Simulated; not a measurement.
# A ladder of settings on liquid Na2CO3 at 1100 K (174 atoms)

Aim: see how far forces, energy, pressure and gap of liquid Na2CO3 at 1100 K (174 atoms) move when the settings change, and what each change costs. A setting counts as converged where the r.m.s. difference of forces stays under 1 % of the r.m.s. force.

Method: Kohn-Sham DFT, PBE, PAW (set soft_2), plane waves.

### 1. The structure

The cell holds 174 atoms: 29 C, 87 O and 58 Na. Cell: a = 13.697 Å, b = 13.697 Å, c = 13.697 Å, α = 90.0°, β = 90.0°, γ = 90.0°. 58 Na+, 29 CO3 2- placed at random, at 1.99 g/cm³; overlaps pushed apart, then 10 ps at 1500 K with harmonic planar carbonate ions with charges +1 on C and -1 on O; Joung-Cheatham ions (J. Phys. Chem. B 112, 9020 (2008)); charges of ions scaled by 0.8. Snapshot after 20 ps at 1100 K and fixed volume. The starting density is a measured one.

What the set-up can't give: The starting topology of bonds comes from the classical model, and needn't be the one that DFT or experiment would give. The Brillouin zone is sampled at Γ only, in a cell whose shortest periodic width is 14 Å.

### 2. Plane-wave single point

This run is the reference for what follows, at a cutoff of 420 eV.

Contents of input.yaml:

```yaml
crystal:
  lattice:
    - [13.69749, 0.0, 0.0]
    - [0.0, 13.69749, 0.0]
    - [0.0, 0.0, 13.69749]
  atoms:
    - { symbol: C, position: [0.2825, 0.21528, 0.88177] }
    - { symbol: O, position: [0.21869, 0.27806, 0.86024] }
    - { symbol: O, position: [0.25829, 0.14643, 0.93942] }
    - { symbol: O, position: [0.37326, 0.2223, 0.84658] }
    - { symbol: C, position: [0.70584, 0.29679, 0.52816] }
    - { symbol: O, position: [0.76314, 0.28848, 0.45488] }
    - { symbol: O, position: [0.74821, 0.31032, 0.60997] }
    - { symbol: O, position: [0.61168, 0.31981, 0.52471] }
    - { symbol: C, position: [0.33426, 0.50231, 0.98039] }
    - { symbol: O, position: [0.3749, 0.43167, 0.02285] }
    - { symbol: O, position: [0.31194, 0.48636, 0.88638] }
    - { symbol: O, position: [0.30862, 0.57478, 0.02605] }
    - { symbol: C, position: [0.47647, 0.84791, 0.61569] }
    - { symbol: O, position: [0.49021, 0.75583, 0.62483] }
    - { symbol: O, position: [0.40853, 0.88036, 0.56149] }
    - { symbol: O, position: [0.54597, 0.89331, 0.64668] }
    - { symbol: C, position: [0.96063, 0.66217, 0.23973] }
    - { symbol: O, position: [0.04564, 0.6304, 0.21346] }
    - { symbol: O, position: [0.95947, 0.69742, 0.31994] }
    - { symbol: O, position: [0.89294, 0.68188, 0.17953] }
    - { symbol: C, position: [0.07845, 0.37486, 0.55929] }
    - { symbol: O, position: [0.10282, 0.31506, 0.49767] }
    - { symbol: O, position: [0.12658, 0.42649, 0.61603] }
    - { symbol: O, position: [0.98531, 0.38837, 0.57522] }
    - { symbol: C, position: [0.42351, 0.48608, 0.618] }
    - { symbol: O, position: [0.49353, 0.51802, 0.56039] }
    - { symbol: O, position: [0.3415, 0.46054, 0.57652] }
    - { symbol: O, position: [0.43351, 0.49846, 0.70781] }
    - { symbol: C, position: [0.61558, 0.28648, 0.05588] }
    - { symbol: O, position: [0.52172, 0.26757, 0.04517] }
    - { symbol: O, position: [0.64439, 0.22872, 0.13076] }
    - { symbol: O, position: [0.65722, 0.28096, 0.96863] }
    [... 136 atom lines left out ...]
    - { symbol: Na, position: [0.95949, 0.99422, 0.6847] }
    - { symbol: Na, position: [0.48184, 0.23383, 0.50985] }
    - { symbol: Na, position: [0.18087, 0.4082, 0.96669] }
    - { symbol: Na, position: [0.70376, 0.81901, 0.61055] }
    - { symbol: Na, position: [0.75911, 0.08534, 0.14745] }
    - { symbol: Na, position: [0.40102, 0.69883, 0.4965] }
kpoints:
  mp_grid: { grid: [1, 1, 1] }
hamiltonian:
  xc: pbe
scf:
  occupations: { method: gaussian, width: 0.05 }
output:
  forces: true
  stress: true
  populations: true
  dos:
    method: { smearing: { sigma: 0.15 } }
    de: 0.1
    projected: { site_lists: { C: [C], Na: [Na], O: [O] } }
  eigenvalues: true
  write_density: true
  write_potential: true
  volumetric_format: npy
  elf: true
```

Started as:

```
$ dft run input.yaml --threads 16 --pin off --max-ram 31232MiB --backend cpu --events-out ev --progress --plain --runs-dir out
```

Numbers of over 12 decimals in the logs are rounded to 6 here.

Output:

```text
Engine: dft, aarch64-unknown-linux-gnu
Pseudopotentials: kind: paw
Pseudopotential: C, paw, valence charge 4, recommended cutoff 420 eV (normal), C.paw
Pseudopotential: O, paw, valence charge 6, recommended cutoff 420 eV (normal), O.paw
Pseudopotential: Na, paw, valence charge 9, recommended cutoff 420 eV (normal), Na.paw
[... 5 lines on functional and potentials left out ...]
Crystal: 174 atoms, lattice volume = 2569.940 Å³
Basis set: ecut = 420 eV, 50181 PW (Γ), exchange–correlation on 192×192×192 points (8 copies of the dense FFT grid, shifted against one another)
Bands: 754, of which v1, the nominal top of the filled ones, is band 580 counted from 1 (579 counted from 0)
Symmetry: 1 space group operations
Space group: P1 (ITA 1), of the structure as read, at distance tolerance 1.4e-4 Å
k-points: 1
[... 7 lines on functional and potentials left out ...]
Initial density: superposition of atomic densities (neutral atoms: chi_scale 0, normalization atom), corrected by the library's trained network
Initial wavefunctions: pseudopotential atomic-orbital guess
Functional: x = pbe(κ = 0.804, μ = 0.219515), c = pbe(β = 0.066725)
SCF iter   1: F=—  HF=-142895.361444 eV  |F-HF|=—  |Δ(HF+E_count)|=         —  Δρ=2.94e-3  dr2=4.89e-1  ethr=1.77e-3  ⟨swp⟩=5.0  Hψ=2824  notcnv=0  defer=157
preconditioner: auto → Resta (q_TF=auto, 2.390 Å⁻¹)  ε∞=2.4  [insulator: Δε(μ)=1.500 eV  Ē_g=20.068 eV  σ=0.050 eV  W_gap=1.00  n_scr=618 (ndim 8)  ℏωp=23.7 eV  f_vac=0.258  D(μ)=0.00/eV (n_scr^D=0)  ε∞_Penn≈2.4]
SCF iter   2: F=—  HF=-142895.285319 eV  |F-HF|=—  |Δ(HF+E_count)|=   7.61e-2  Δρ=1.60e-3  dr2=1.25e-1  ethr=4.21e-5  ⟨swp⟩=2.0  Hψ=1167  notcnv=0  defer=170
SCF iter   3: F=—  HF=-142895.291773 eV  |F-HF|=—  |Δ(HF+E_count)|=   6.45e-3  Δρ=9.88e-4  dr2=4.27e-2  ethr=1.07e-5  ⟨swp⟩=2.0  Hψ=912  notcnv=0  defer=170
SCF iter   4: F=—  HF=-142895.291348 eV  |F-HF|=—  |Δ(HF+E_count)|=   4.25e-4  Δρ=4.55e-4  dr2=6.68e-3  ethr=3.68e-6  ⟨swp⟩=2.0  Hψ=1105  notcnv=0  defer=170
SCF iter   5: F=—  HF=-142895.292079 eV  |F-HF|=—  |Δ(HF+E_count)|=   7.31e-4  Δρ=2.23e-4  dr2=1.25e-3  ethr=5.76e-7  ⟨swp⟩=2.0  Hψ=1196  notcnv=0  defer=166
SCF iter   6: F=—  HF=-142895.292483 eV  |F-HF|=—  |Δ(HF+E_count)|=   4.04e-4  Δρ=9.02e-5  dr2=2.06e-4  ethr=1.08e-7  ⟨swp⟩=3.0  Hψ=935  notcnv=0  defer=166
SCF iter   7: F=—  HF=-142895.292630 eV  |F-HF|=—  |Δ(HF+E_count)|=   1.46e-4  Δρ=4.29e-5  dr2=4.52e-5  ethr=1.78e-8  ⟨swp⟩=3.0  Hψ=927  notcnv=0  defer=166
SCF iter   8: F=—  HF=-142895.293775 eV  |F-HF|=—  |Δ(HF+E_count)|=   1.15e-3  Δρ=1.42e-5  dr2=5.92e-6  ethr=3.90e-9  ⟨swp⟩=3.0  Hψ=1168  notcnv=0  defer=166
SCF iter   9: F=—  HF=-142895.293784 eV  |F-HF|=—  |Δ(HF+E_count)|=   9.00e-6  Δρ=9.20e-6  dr2=2.09e-6  ethr=5.10e-10  ⟨swp⟩=3.0  Hψ=1128  notcnv=0  defer=166
SCF iter  10: F=—  HF=-142895.293785 eV  |F-HF|=—  |Δ(HF+E_count)|=   1.05e-6  Δρ=2.84e-6  dr2=2.34e-7  ethr=1.80e-10  ⟨swp⟩=3.0  Hψ=930  notcnv=0  defer=166
SCF iter  11: F=-142895.293785 eV  HF=-142895.293785 eV  |F-HF|=4.36e-8  |Δ(HF+E_count)|=   3.09e-7  Δρ=1.19e-6  dr2=4.24e-8  ethr=8.62e-12  ⟨swp⟩=18.0  Hψ=6133  notcnv=0
SCF 1 converged in 11 iterations: F = -142895.293785 eV  dr2 = 4.24e-8
  greatest PAW one-centre occupation: 0.999 electrons in one spin orbital (limit 2), on the Na atom at site 169 (counted from 0), in its partial waves of l = 0
WARN: The input density's exchange-correlation potential varies sharply where the density is thin. Do not read a vacuum level from v_tot or v_xc, or from such a field of the output density. On a cell that repeats whose density bears no net charge and no dipole along the vacuum's axis use v_es (v_loc + v_h of the components); [...]
SCF converged after 11 iterations
Free energy (F): -142895.293785 eV
Harris-Foulkes:  -142895.293785 eV  (|F-HF|=4.36e-8)
Internal energy: -142895.293785 eV  (E = F + TS)
E sigma→0 (E₀):  -142895.293785 eV
Fermi energy:    4.005384 eV
--- Per-component energies (eV) ---
  E_band       = -16415.318840
  E_kinetic    = 25092.232496
  E_local      = -131275.210247  (includes V_loc(G=0)·N_el)
  E_nonlocal   = 11690.235636
  E_hartree    = 48298.879746
  E_xc         = -10098.919515
  E_vxc        = -12850.459230  (∫ρ·V_xc dr)
  E_paw        = -31944.609574  (= ΣΔE_a)
  E_vpaw       = -5670.087450  (= ΣTr[D̂ρ^β])
  E_aug_tail   = 0.215888  (compensation charges beyond the density's cutoff)
  E_ewald      = -54658.118215
  E_smearing   = -0.000000  (= −TS)
  E_closure    = 0.000000  (closes the sum)
  Σ components = -142895.293785   (vs F -142895.293785, Δ=0.00e0)
--- Forces (eV/Å), atoms counted from 1 ---
  atom   1  C      2.75709910    -0.27423821    -0.50543098
  atom   2  O     -1.31549876     1.56982732    -1.09040419
  atom   3  O     -0.13612223    -1.77713586     1.04570095
  atom   4  O     -1.81161236    -0.22278233     1.01511862
  atom   5  C     -0.45426505     3.10197867    -0.81518191
  atom   6  O     -0.46041929    -1.20773153    -1.78327365
  atom   7  O      0.70506631    -1.09605060     2.99381557
  atom   8  O      1.14337080    -1.04401437    -1.43014564
  atom   9  C      0.11020513    -3.81118510    -4.22314253
  atom  10  O      1.24797808    -1.71336111     1.96386184
  atom  11  O      0.34496248     1.36408821     0.85118607
  atom  12  O     -1.97537851     4.70822269     2.18362223
  atom  13  C      0.77139868    -2.12173892    -1.25142751
  atom  14  O     -1.91835165    -3.74876041     0.18294139
[...]
atom 173  Na     0.35115377     0.55541424     0.23834270
  atom 174  Na     0.03012966    -0.37315509    -0.22443628
  max |Σ_I F_I| component: 2.05e-4 eV/Å
--- Stress (GPa, compression-positive) ---
        5.541389       0.748677       0.810768
        0.748678       6.590832       2.292949
        0.810767       2.292948       6.398488
  P = ⅓ Tr σ = 6.1769 GPa (61.769 kbar)
--- Band table (eV) ---
  k-point 0: bands = ["-49.8462", "-49.6562", "-49.6294", "-49.4027", [... 738 levels ...], "12.6130", "12.6362", "12.6498", "12.7018", "12.7481", "12.7668", "12.8127", "12.8524", "12.8560", "12.9041", "12.9491", "12.9766"]
--- Löwdin populations: 174 sites ---
  site symbol       q [e]
     0      C      3.3473
     1      O      6.6457
     2      O      6.6466
[...]
173     Na      8.2066
  spilling = 0.006944 (of n_electrons = 1160.000000)
```

Wall time 28 s (16 threads of Arm Neoverse V2, shared host); peak memory 4.7 GiB.

The program notes that the exchange-correlation potential is rough where the density is thin.

Read from the output:

| Property | Result |
| --- | --- |
| free energy | -142895.2938 eV |
| free energy per atom | -821.2373 eV/atom |
| SCF cycles | 11 |
| pressure | 6.177 GPa |
| r.m.s. force component | 2.368 eV/Å |
| longest force | 12.94 eV/Å |
| Fermi energy | 4.005 eV |
| gap (highest filled to lowest empty level) | 0.9234 eV |
| spilling of the projection | 0.006944 |

The r.m.s. force component of 2.4 eV/Å and the pressure of 6.2 GPa set the scale for the differences below.

### 3. Support functions medium

The cell is solved in localised support functions. Besides, the program derives a nominal cutoff of 464 eV for this run, against the reference's 420.

This step: Kohn-Sham DFT, PBE, PAW (set soft_2), localised support functions (medium).

input.yaml, the sections that differ from step 2:

```yaml
scf:
  occupations: { method: gaussian, width: 0.05 }
  eigensolver: { kind: { support_functions: { accuracy: medium } } }
  max_iter: 150
output:
  forces: true
  stress: true
  populations: true
  dos:
    method: { smearing: { sigma: 0.15 } }
    de: 0.1
    projected: { site_lists: { C: [C], Na: [Na], O: [O] } }
  eigenvalues: true
# crystal, kpoints, hamiltonian: as in step 2
```

Output:

```text
Warning: scf.eigensolver.kind.support_functions: disabling space-group detection — the functions' gradient is summed over unrotated k-points, so no spatial operation reduces the k-mesh or symmetrises the density; time reversal is kept, so that k and −k are solved as one point where they differ and the mesh holds both, and exact exchange and, on two spinor components, a DFT+U term hold to it where the run has them: [...]
Warning: basis.ecutwfc = 464 eV, auto-derived: no grid that the accuracy of the support functions lays serves the files at the lower one that their records recommend; a deck with other species or settings can derive another value
settings of this run that can trade accuracy for cost: scf.eigensolver.kind.support_functions [...]
[...]
Crystal: 174 atoms, lattice volume = 2569.940 Å³
Basis set: ecut = 464 eV, 58077 PW (Γ), exchange–correlation on 240×240×240 points (8 copies of the dense FFT grid, shifted against one another)
Bands: 696, of which v1, the nominal top of the filled ones, is band 580 counted from 1 (579 counted from 0)
Symmetry: 1 space group operations
k-points: 1
[...]
SCF iter   1: F=—  HF=-142918.484526 eV  |F-HF|=—  |Δ(HF+E_count)|=         —  Δρ=9.31e-2  dr2=2.01e2  ethr=1.00e-1
[...]
SCF iter  14: F=—  HF=-142896.173661 eV  |F-HF|=—  |Δ(HF+E_count)|=   3.22e-3  Δρ=1.47e-5  dr2=5.83e-6  ethr=1.72e-9  κ⁻¹=9.4e-5(r=7)
SCF iter  15: F=-142896.175009 eV  HF=-142896.175009 eV  |F-HF|=7.68e-8  |Δ(HF+E_count)|=   1.35e-3  Δρ=5.85e-6  dr2=1.56e-6  ethr=5.03e-10
SCF 1 converged in 15 iterations: F = -142896.199465 eV  dr2 = 1.56e-6
[...]
output.dos: on the support functions the solved levels are converged up to 5.169 eV from the Fermi level, so that the curves end at 4.296 eV, below the run's highest bands: a larger scf.n_extra_bands or scf.max_iter (beside forces or a stress its default or more) can extend them
SCF converged after 15 iterations
Stability not checked: this state was not tested for a lower state beside it, because the mixer in use, unlike msr1, does not test its closes by its own steps (another_mixer; see scf.mixing.algorithm and scf.lower_state_search)
Free energy (F): -142896.199465 eV
[...]
Internal energy: -142896.199465 eV  (E = F + TS)
E sigma→0 (E₀):  -142896.199465 eV
Fermi energy:    4.005408 eV
[...]
Σ components = -142896.199465   (vs F -142896.199465, Δ=0.00e0)
--- Forces (eV/Å), atoms counted from 1 ---
  atom   1  C      2.75183712    -0.27351128    -0.50333549
  atom   2  O     -1.30797081     1.56209147    -1.08759029
  atom   3  O     -0.13458433    -1.76927117     1.03892496
  atom   4  O     -1.81560253    -0.22283993     1.01550645
[...]
atom 174  Na     0.02972220    -0.37331346    -0.22424822
  max |Σ_I F_I| component: 3.75e-3 eV/Å
--- Stress (GPa, compression-positive) ---
        5.514553       0.749681       0.807904
        0.749682       6.569183       2.288147
        0.807903       2.288146       6.374051
  P = ⅓ Tr σ = 6.1526 GPa (61.526 kbar)
--- Band table (eV) ---
[...]
--- Löwdin populations: 174 sites ---
  site symbol       q [e]
     0      C      3.3475
     1      O      6.6454
     2      O      6.6463
[...]
173     Na      8.2066
  spilling = 0.006959 (of n_electrons = 1160.000000)
[...]
```

The job ended after 1.9 min (16 threads; peak memory 8.5 GiB; 29 min of CPU time).

The program notes that the band table was not solved further than the SCF left it and it switched symmetry off.

Keys that differ from the reference: support_functions.accuracy = "medium" and scf.max_iter = 150.

Forces differ from the reference by 5.9 meV/Å r.m.s., 0.25 % of their size, well within a tolerance of 1 %; the energy by -5.2 meV/atom and the pressure by -0.024 GPa. It took 1.9 min and 15 cycles; the reference's time can't be set against it, since the two runs asked for unlike analyses. The two runs also began from different starting densities, which bears on cycles and time.

### 4. Cutoff 350 eV

The basis is cut, and this run measures the price in accuracy. It goes from 420 to 350 eV.

This step: Kohn-Sham DFT, PBE, PAW (set soft_2), plane waves.

input.yaml, the sections that differ from step 3:

```yaml
scf:
  occupations: { method: gaussian, width: 0.05 }
output:
  forces: true
  stress: true
  populations: true
  dos:
    method: { smearing: { sigma: 0.1 } }
    de: 0.1
    projected: { site_lists: { C: [C], Na: [Na], O: [O] } }
  eigenvalues: true
basis:
  ecutwfc: "350 eV"
# crystal, kpoints, hamiltonian: as in step 3
```

Output:

```text
Warning: basis.ecutwfc = 350 eV is below the records' recommended 420 eV, and the density's cutoff is lower with it unless basis.ecutrho_ratio is high enough to keep the records' density cutoff: compare with a run at a higher cutoff
[...]
Crystal: 174 atoms, lattice volume = 2569.940 Å³
Basis set: ecut = 350 eV, 38161 PW (Γ), exchange–correlation on 180×180×180 points (8 copies of the dense FFT grid, shifted against one another)
Bands: 754, of which v1, the nominal top of the filled ones, is band 580 counted from 1 (579 counted from 0)
Symmetry: 1 space group operations
[...]
k-points: 1
[...]
SCF iter   1: F=—  HF=-142886.387702 eV  |F-HF|=—  |Δ(HF+E_count)|=         —  Δρ=5.03e-3  dr2=5.14e-1  ethr=1.77e-3  ⟨swp⟩=5.0  Hψ=2824  notcnv=0  defer=157
[...]
SCF iter  10: F=—  HF=-142886.412104 eV  |F-HF|=—  |Δ(HF+E_count)|=   1.98e-6  Δρ=4.21e-6  dr2=4.47e-7  ethr=1.55e-10  ⟨swp⟩=3.0  Hψ=1128  notcnv=0  defer=166
SCF iter  11: F=-142886.412104 eV  HF=-142886.412104 eV  |F-HF|=6.26e-8  |Δ(HF+E_count)|=   2.65e-7  Δρ=1.11e-6  dr2=3.73e-8  ethr=8.62e-12  ⟨swp⟩=11.0  Hψ=4278  notcnv=0
SCF 1 converged in 11 iterations: F = -142886.412104 eV  dr2 = 3.73e-8
[...]
SCF converged after 11 iterations
Free energy (F): -142886.412104 eV
[...]
Internal energy: -142886.412104 eV  (E = F + TS)
E sigma→0 (E₀):  -142886.412104 eV
Fermi energy:    4.002912 eV
[...]
Σ components = -142886.412104   (vs F -142886.412104, Δ=0.00e0)
--- Forces (eV/Å), atoms counted from 1 ---
  atom   1  C      2.76698790    -0.27438993    -0.50925319
  atom   2  O     -1.37077346     1.62919604    -1.11307458
  atom   3  O     -0.15923907    -1.84189470     1.09364877
  atom   4  O     -1.74821434    -0.21623247     0.99297953
[...]
atom 174  Na     0.02943060    -0.37476020    -0.22486009
  max |Σ_I F_I| component: 2.62e-4 eV/Å
--- Stress (GPa, compression-positive) ---
        5.718063       0.753406       0.821337
        0.753406       6.690164       2.307826
        0.821336       2.307825       6.542500
  P = ⅓ Tr σ = 6.3169 GPa (63.169 kbar)
--- Band table (eV) ---
[...]
--- Löwdin populations: 174 sites ---
  site symbol       q [e]
     0      C      3.3435
     1      O      6.6492
     2      O      6.6498
[...]
173     Na      8.2059
  spilling = 0.006826 (of n_electrons = 1160.000000)
```

Wall time 21 s (16 threads); peak memory 3.7 GiB; 5.3 min of CPU time.

The program notes that the cutoff lies under the one recommended for these potentials.

Forces differ from the reference by 29 meV/Å r.m.s., 1.2 % of their size, over a tolerance of 1 %; the energy by +51 meV/atom and the pressure by +0.14 GPa.

### 5. Functional LDA

LDA has no gradient correction and tends to overbind.

This step: Kohn-Sham DFT, LDA, PAW (set soft_2), plane waves.

input.yaml: that of step 4 with these lines changed.

```diff
@@ -10,3 +10,3 @@
 hamiltonian:
-  xc: pbe
+  xc: lda
 scf:
@@ -22,3 +22 @@
   eigenvalues: true
-basis:
-  ecutwfc: "350 eV"
```

Output:

```text
[...]
Crystal: 174 atoms, lattice volume = 2569.940 Å³
Basis set: ecut = 420 eV, 50181 PW (Γ)
Bands: 754, of which v1, the nominal top of the filled ones, is band 580 counted from 1 (579 counted from 0)
Symmetry: 1 space group operations
[...]
k-points: 1
[...]
SCF iter   1: F=—  HF=-140453.842376 eV  |F-HF|=—  |Δ(HF+E_count)|=         —  Δρ=1.10e-2  dr2=2.70e0  ethr=1.77e-3  ⟨swp⟩=5.0  Hψ=2817  notcnv=0  defer=157
[...]
SCF iter  10: F=—  HF=-140452.861861 eV  |F-HF|=—  |Δ(HF+E_count)|=   6.91e-7  Δρ=6.13e-6  dr2=9.55e-7  ethr=2.85e-10  ⟨swp⟩=3.0  Hψ=1049  notcnv=0  defer=170
SCF iter  11: F=-140452.861862 eV  HF=-140452.861862 eV  |F-HF|=1.94e-8  |Δ(HF+E_count)|=   2.13e-7  Δρ=1.78e-6  dr2=9.39e-8  ethr=8.62e-12  ⟨swp⟩=12.0  Hψ=4213  notcnv=0
SCF 1 converged in 11 iterations: F = -140452.861862 eV  dr2 = 9.39e-8
[...]
SCF converged after 11 iterations
Free energy (F): -140452.861862 eV
[...]
Internal energy: -140452.861862 eV  (E = F + TS)
E sigma→0 (E₀):  -140452.861862 eV
Fermi energy:    3.556257 eV
[...]
Σ components = -140452.861862   (vs F -140452.861862, Δ=0.00e0)
--- Forces (eV/Å), atoms counted from 1 ---
  atom   1  C      2.66452623    -0.24587345    -0.47426793
  atom   2  O     -0.83595265     1.19578720    -0.92751951
  atom   3  O      0.00464056    -1.23658946     0.53144441
  atom   4  O     -2.30211762    -0.15759326     1.20842308
[...]
atom 174  Na     0.05621176    -0.30458084    -0.11607419
  max |Σ_I F_I| component: 1.44e-4 eV/Å
--- Stress (GPa, compression-positive) ---
        0.462662       0.674460       0.710992
        0.674460       2.069119       2.094233
        0.710992       2.094233       1.501529
  P = ⅓ Tr σ = 1.3444 GPa (13.444 kbar)
--- Band table (eV) ---
[...]
--- Löwdin populations: 174 sites ---
  site symbol       q [e]
     0      C      3.3616
     1      O      6.6271
     2      O      6.6280
[...]
173     Na      8.2205
  spilling = 0.007235 (of n_electrons = 1160.000000)
```

Run time: 25 s. Hardware: 16 threads; peak memory 4.5 GiB.

Forces differ from the reference by 321 meV/Å r.m.s., 14 % of their size; the pressure by -4.8 GPa and the gap by -0.13 eV.

(Continued in part 2 of 2.)

[Logs are printed without paths, hosts, clocks, repeated set-up lines and the standing remarks that a program may print on its own settings, such as how far it seeks lower states.]

[Hosts, paths, dates, database ids (printed as entryN), source tags and the programs' standing remarks are cut or masked in the printed files.]
